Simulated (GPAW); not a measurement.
## VO2: optical spectrum from first principles

Aim: the dielectric function of VO2, and the optical constants that follow from it. The cell comes from an older database entry, whose edges can differ from later determinations, mostly by under a per cent.

Method: DFT, LDA, plane-wave PAW (GPAW data sets), scalar-relativistic, RPA, optical limit, in GPAW 26.7.0.

The database entry behind the starting cell differs from later determinations by our own check (a about 0.6 % short), so it need not match the best structure at ambient conditions.

## Step 1: Set-up

It takes space group P4_2/mnm (No. 136, tetragonal). The conventional cell has a = 4.530 Å, b = 4.530 Å, c = 2.869 Å, α = 90.00°, β = 90.00°, γ = 90.00°. V has 6 O at 1.90 to 1.95 Å nearest. O has 3 V at 1.90 to 1.95 Å nearest. Farther neighbours and most contacts between anions are not listed.

## Step 2: Ground state

First the ground state: is it a metal or has it a gap?

This step: DFT, LDA, plane-wave PAW (GPAW data sets), scalar-relativistic, ground state (GPAW 26.7.0).

gs.py reads:

```python
from ase import Atoms
from ase.dft.bandgap import bandgap
from gpaw import GPAW, PW, FermiDirac

atoms = Atoms(['V', 'V', 'O', 'O', 'O', 'O'],
              cell=[[4.530000000000, 0.000000000000, 0.000000000000],
                    [0.000000000000, 4.530000000000, 0.000000000000],
                    [0.000000000000, 0.000000000000, 2.869000000000]],
              scaled_positions=[[0.500000000000, 0.500000000000, 0.500000000000],
                                [0.000000000000, 0.000000000000, 0.000000000000],
                                [0.805000000000, 0.195000000000, 0.500000000000],
                                [0.695000000000, 0.695000000000, 0.000000000000],
                                [0.195000000000, 0.805000000000, 0.500000000000],
                                [0.305000000000, 0.305000000000, 0.000000000000]],
              pbc=[True, True, True])
atoms.set_initial_magnetic_moments([2.0, 2.0, 0.0, 0.0, 0.0, 0.0])
atoms.calc = GPAW(mode=PW(500), xc='LDA', kpts={'size': (5, 5, 8), 'gamma': True},
                  occupations=FermiDirac(0.05), maxiter=150, txt='gs.txt')
print('energy (eV)', atoms.get_potential_energy())
print('Fermi level (eV)', atoms.calc.get_fermi_level())
print('valence electrons', atoms.calc.get_number_of_electrons())
print('gap (eV)', bandgap(atoms.calc, output=None)[0])
print('direct gap (eV)', bandgap(atoms.calc, direct=True, output=None)[0])
print('moments', atoms.get_magnetic_moments().round(3).tolist())
atoms.calc.write('gs.gpw')
```

Command:

```bash
> OMP_NUM_THREADS=1 python gs.py
```

Numbers of over 12 decimals in the logs are rounded to 6 here.

The log of the run:

```text
__  _  _
 | _ |_)|_||  |
 |__||  | ||/\| - 26.7.0

Versions:
  Python: 3.12.14
  ASE:    3.29.0
  Numpy:  2.5.5
  Scipy:  1.18.1
  Libxc:  7.0.0

Input parameters:
  mode=PW(ecut=500.0),
  kpts=MonkhorstPack(size=(5, 5, 8), gamma=True),
  maxiter=150,
  occupations=Occupations(name='fermi-dirac', width=0.05, fixmagmom=False),
  xc=XC(name='LDA')

Diagonalizing LCAO Hamiltonian
Converting LCAO to pw mode
    .----------.
   /|          |
  / |          |
 *  | O V      |
 |  .-----O----.
 | /       O  /
 |/  O       /
 V----------*

Atoms  # Å, Bohr magnetons
|   | symbol |        x |        y |        z |    initial magnetic moments |
| 0 |      V | 2.265000 | 2.265000 | 1.434500 | ( 0.0000,  0.0000,  2.0000) |
| 1 |      V | 0.000000 | 0.000000 | 0.000000 | ( 0.0000,  0.0000,  2.0000) |
| 2 |      O | 3.646650 | 0.883350 | 1.434500 | ( 0.0000,  0.0000,  0.0000) |
| 3 |      O | 3.148350 | 3.148350 | 0.000000 | ( 0.0000,  0.0000,  0.0000) |
| 4 |      O | 0.883350 | 3.646650 | 1.434500 | ( 0.0000,  0.0000,  0.0000) |
| 5 |      O | 1.381650 | 1.381650 | 0.000000 | ( 0.0000,  0.0000,  0.0000) |

Unit cell  # Å
| periodic |        x |        y |        z |  lengths |    angles |
|      yes | 4.530000 | 0.000000 | 0.000000 | 4.530000 | 90.000000 |
|      yes | 0.000000 | 4.530000 | 0.000000 | 4.530000 | 90.000000 |
|      yes | 0.000000 | 0.000000 | 2.869000 | 2.869000 | 90.000000 |

Number of symmetries: 8
Symmetry operations  # r_c * U_cc + t_c -> r_c
|   | kind |            matrix            |
| 0 |  E   |  1, 0, 0,  0, 1, 0,  0, 0, 1 |
| 1 |  σ   |  1, 0, 0,  0, 1, 0,  0, 0,-1 |
| 2 |  σ   |  0, 1, 0,  1, 0, 0,  0, 0, 1 |
| 3 |  C2  |  0, 1, 0,  1, 0, 0,  0, 0,-1 |
| 4 |  σ   |  0,-1, 0, -1, 0, 0,  0, 0, 1 |
| 5 |  C2  |  0,-1, 0, -1, 0, 0,  0, 0,-1 |
| 6 |  C2  | -1, 0, 0,  0,-1, 0,  0, 0, 1 |
| 7 |  i   | -1, 0, 0,  0,-1, 0,  0, 0,-1 |

BZ-sampling:
  Number of BZ points: 200
  Number of IBZ points: 45

  Monkhorst-Pack size: [5, 5, 8]
  Monkhorst-Pack shift: [0.0, 0.0, 0.0625]

K-points  # in reciprocal-cell coordinates
|     |                                coordinates |     weight |
|   0 | (  0.00000000,   0.00000000,   0.00000000) | 0.00500000 |
|   1 | (  0.00000000,   0.00000000,   0.12500000) | 0.01000000 |
|   2 | (  0.00000000,   0.00000000,   0.25000000) | 0.01000000 |
|   3 | (  0.00000000,   0.00000000,   0.37500000) | 0.01000000 |
|   4 | (  0.00000000,   0.00000000,   0.50000000) | 0.00500000 |
|   5 | (  0.20000000,  -0.20000000,   0.00000000) | 0.01000000 |
|   6 | (  0.20000000,  -0.20000000,   0.12500000) | 0.02000000 |
|   7 | (  0.20000000,  -0.20000000,   0.25000000) | 0.02000000 |
|   8 | (  0.20000000,  -0.20000000,   0.37500000) | 0.02000000 |
|   9 | (  0.20000000,  -0.20000000,   0.50000000) | 0.01000000 |
| ... |                                            |            |
|  44 | (  0.40000000,   0.40000000,   0.50000000) | 0.01000000 |

Plane wave coefficients: 1527
Cutoff: 500.0 eV

Spin-components: 2 (collinear spins)
Bands:           37
Projectors:      32
Spin-degeneracy: 1
Datatype:        complex128

Parallelization:
  kpt:    1
  domain: 1
  band:   1

Density:
  Valence electrons: 50.0
  Components: 2
  Grid points: [24 24 15]
  Charge: 0.0  # |e|

Potential:
  Grid points: [24 24 15]

species:
  V:
    name:    Vanadium
    id:
    Z:       23.0
    valence: 13
    core:    10
    charge:  0.0  # [|e|]
    compensation charges:
      type: gauss
      rc: 0.37  # [Å]
      lmax: 2
    cutoffs:
      filter: 2.14  # [Å]
      core: 0.96  # [Å]
    projectors
    | kind |    occ | energy [eV] | rcut [Å] |
    |   3s |  2.000 |     -69.819 |    1.254 |
    |   4s |  2.000 |      -4.846 |    1.254 |
    |   3p |  6.000 |     -43.961 |    1.281 |
    |   4p |  0.000 |      -1.526 |    1.281 |
    |   3d |  3.000 |      -5.381 |    1.169 |
    |    d |        |      21.830 |    1.169 |

    Using partial waves for V as LCAO basis

  O:
    name:    Oxygen
    id:
    Z:       8.0
    valence: 6
    core:    2
    charge:  0.0  # [|e|]
    compensation charges:
      type: gauss
      rc: 0.21  # [Å]
      lmax: 2
    cutoffs:
      filter: 1.17  # [Å]
      core: 0.83  # [Å]
    projectors
    | kind |    occ | energy [eV] | rcut [Å] |
    |   2s |  2.000 |     -23.752 |    0.688 |
    |   2p |  4.000 |      -9.195 |    0.598 |
    |    s |        |       3.459 |    0.688 |
    |    p |        |      18.016 |    0.598 |
    |    d |        |       0.000 |    0.619 |

    Using partial waves for O as LCAO basis

Reference energy: -59646.835943  # eV

eigensolver:
  PPCG
  Converge bands: occupied
  niter=2

density mixing:
  MSR1-Mixer
  Pratt-step length: 0.05
  Maximum mixing coefficient: 0.75
  Old densities: 10
  SVD Regularization: 0.005
  Good broyden scale: 1.0
  Trust region scale: 1.0
  Backstep threshold: 4.0
  History deletion threshold: 6.0
  Fourier metric: weight=20.0, sigma=0.015

occupation numbers:
  Fermi-Dirac:
    width: 0.0500  # eV

poisson solver:
  ecut: 4000.0  # eV

xc functional:
  name: None

convergence criteria:
- Maximum [total energy] change in last 3 cyles: 0.0005 eV / valence electron
- Maximum integral of absolute [dens]ity change: 0.0001 electrons / valence electron
- Maximum integral of absolute [eigenst]ate change: 4e-08 eV^2 / valence electron
maximum number of iterations: 150

SCF iterations
|iter     |      energy | eigst |  dens |  magmom |
|iter:   1||  -62.533172 | +0.27 |       |  +4.0025|
|iter:   2||  -59.947779 | -1.33 | -0.74 |  +3.9023|
|iter:   3||  -56.141371 | -0.46 | -0.80 |  +3.0834|
|iter:   4||  -55.740067 | -1.45 | -1.17 |  +2.7941|
|iter:   5||  -56.149589 | -1.90 | -1.38 |  +2.3017|
|iter:   6||  -55.687295 | -2.22 | -1.21 |  +2.2810|
|iter:   7||  -55.672797 | -2.68 | -1.79 |  +2.0163|
|iter:   8||  -55.670409c| -4.13 | -2.28 |  +1.9834|
|iter:   9||  -55.670474c| -4.55 | -2.65 |  +1.9625|
|iter:  10||  -55.670495c| -4.70 | -2.99 |  +1.9571|
|iter:  11||  -55.670387c| -5.08 | -3.18 |  +1.9541|
|iter:  12||  -55.670381c| -6.71 | -3.70 |  +1.9549|
|iter:  13||  -55.670376c| -7.87c| -4.25c|  +1.9547|

Converged in 13 steps
SCF loop duration: 89.155 s (6.858 s/step)
Energy contributions relative to reference atoms: (reference = -59646.835943)

Energy contributions:
  Kinetic:          19.614405
  Coulomb:         -28.162966
  Zero:              0.016799
  External:          0.000000
  Xc:              -47.122368
  Entropy:          -0.032490
  Spinorbit:         0.000000
  ----------------------------
  Free energy:     -55.686621
  Extrapolated:    -55.670376

dipole moment: (-11.260147, -11.260147, -23.238091)  # |e|*Ang

Total magnetic moment: (0.000000, 0.000000, 1.954709)

Local magnetic moments
|        x |        y |         z |
| 0.000000 | 0.000000 |  0.959321 |  # V    0
| 0.000000 | 0.000000 |  0.959305 |  # V    1
| 0.000000 | 0.000000 | -0.025046 |  # O    2
| 0.000000 | 0.000000 | -0.025056 |  # O    3
| 0.000000 | 0.000000 | -0.025046 |  # O    4
| 0.000000 | 0.000000 | -0.025056 |  # O    5

Fermi level: 6.752
Eigenvalues  # (at kpt = [0.000, 0.000, 0.000])
| band index |      eig [eV] | occ [0-1] |      eig [eV] | occ [0-1] |
|          0 |       -58.725 |     1.000 |       -57.731 |     1.000 |
|        ... |               |           |               |           |
|         19 |         3.021 |     1.000 |         3.032 |     1.000 |
|         20 |         4.471 |     1.000 |         4.448 |     1.000 |
|         21 |         4.712 |     1.000 |         4.677 |     1.000 |
|         22 |         4.712 |     1.000 |         4.677 |     1.000 |
|         23 |         5.036 |     1.000 |         5.093 |     1.000 |
|         24 |         5.835 |     1.000 |         6.744 |     0.540 |
|         25 |         6.155 |     1.000 |         6.936 |     0.025 |
|         26 |         6.381 |     0.999 |         7.378 |     0.000 |
|         27 |         6.381 |     0.999 |         7.378 |     0.000 |
|         28 |         6.532 |     0.988 |         7.396 |     0.000 |
|         29 |         8.497 |     0.000 |         9.208 |     0.000 |
|         30 |         8.646 |     0.000 |         9.500 |     0.000 |
|         31 |        10.956 |     0.000 |        11.461 |     0.000 |
|         32 |        10.956 |     0.000 |        11.461 |     0.000 |
|         33 |        11.850 |     0.000 |        12.376 |     0.000 |
|         34 |        13.250 |     0.000 |        13.376 |     0.000 |
|        ... |               |           |               |           |
|         36 |        16.916 |     0.000 |        17.118 |     0.000 |

No gap
No difference between direct/indirect transitions

--- standard output ---
energy (eV) -55.670376
Fermi level (eV) 6.752415
valence electrons 50.0
gap (eV) 0.0
direct gap (eV) 0.0
moments [0.959, 0.959, -0.025, -0.025, -0.025, -0.025]
```

Run time: 95 s. Hardware: 1 thread of Arm Neoverse V2, shared host; peak memory 0.24 GiB.

This step gave:

- energy: -55.6704 eV
- Fermi energy: 6.752 eV
- electrons: 50
- site moments: 0.959, 0.959, -0.025, -0.025, -0.025, -0.025 μB

There are states at the Fermi level within the smearing, so the occupations stay smeared and the carriers get a Drude term.

## Step 3: Bands for the response

At the fixed density, many empty bands are solved on the mesh of the response, since the spectrum sums over them.

This step: DFT, LDA, plane-wave PAW (GPAW data sets), scalar-relativistic, bands at fixed density (GPAW 26.7.0).

nscf.py reads:

```python
from ase.dft.bandgap import bandgap
from gpaw import GPAW, FermiDirac

calc = GPAW('gs.gpw').fixed_density(kpts={'size': (8, 8, 14), 'gamma': True}, nbands=53, convergence={'bands': 47},
                                    occupations=FermiDirac(0.05), txt='nscf.txt')
print('gap (eV)', bandgap(calc, output=None)[0])
print('direct gap (eV)', bandgap(calc, direct=True, output=None)[0])
print('top band over the Fermi level (eV)', min(calc.get_eigenvalues(kpt=k)[46] for k in range(len(calc.get_ibz_k_points()))) - calc.get_fermi_level())
calc.write('full.gpw', mode='all')
```

Command:

```bash
> OMP_NUM_THREADS=1 python nscf.py
```

The log of the run:

```text
Diagonalizing LCAO Hamiltonian
Converting LCAO to pw mode
convergence criteria:
- Maximum integral of absolute [eigenst]ate change: 4e-08 eV^2 / valence electron
maximum number of iterations: 150

SCF iterations
|iter     |      energy | eigst |  dens |  magmom |
|iter:   1||             | +2.25 |       |  +1.9547|
|iter:   2||             | +1.20 |       |  +1.9547|
|iter:   3||             | +0.12 |       |  +1.9547|
|iter:   4||             | -1.12 |       |  +1.9547|
|iter:   5||             | -2.15 |       |  +1.9547|
|iter:   6||             | -3.30 |       |  +1.9547|
|iter:   7||             | -4.26 |       |  +1.9547|
|iter:   8||             | -5.30 |       |  +1.9547|
|iter:   9||             | -6.09 |       |  +1.9547|
|iter:  10||             | -6.90 |       |  +1.9547|
|iter:  11||             | -7.55c|       |  +1.9547|
SCF steps: 11
  __  _  _
 | _ |_)|_||  |
 |__||  | ||/\| - 26.7.0

Versions:
  Python: 3.12.14
  ASE:    3.29.0
  Numpy:  2.5.5
  Scipy:  1.18.1
  Libxc:  7.0.0

Input parameters:
  mode=PW(ecut=500.0),
  convergence={'bands': 47},
  gpts=array([24, 24, 15]),
  kpts=MonkhorstPack(size=(8, 8, 14), gamma=True),
  maxiter=150,
  nbands=53,
  occupations=Occupations(name='fermi-dirac', width=0.05, fixmagmom=False),
  parallel={},
  xc=XC(name='LDA')

--- standard output ---
gap (eV) 0.0
direct gap (eV) 0.0
top band over the Fermi level (eV) 19.301462
```

Wall time 6.2 min (1 thread); peak memory 0.68 GiB.

[end of part 1 of 2]

[Machine, clock and banner lines and Python warnings are left out of the logs.]

[Logs are printed without paths, hosts, clocks, repeated set-up lines and the standing remarks that a program may print on its own settings, such as how far it seeks lower states.]

[Hosts, paths, dates, database ids (printed as entryN), source tags and the programs' standing remarks are cut or masked in the printed files.]
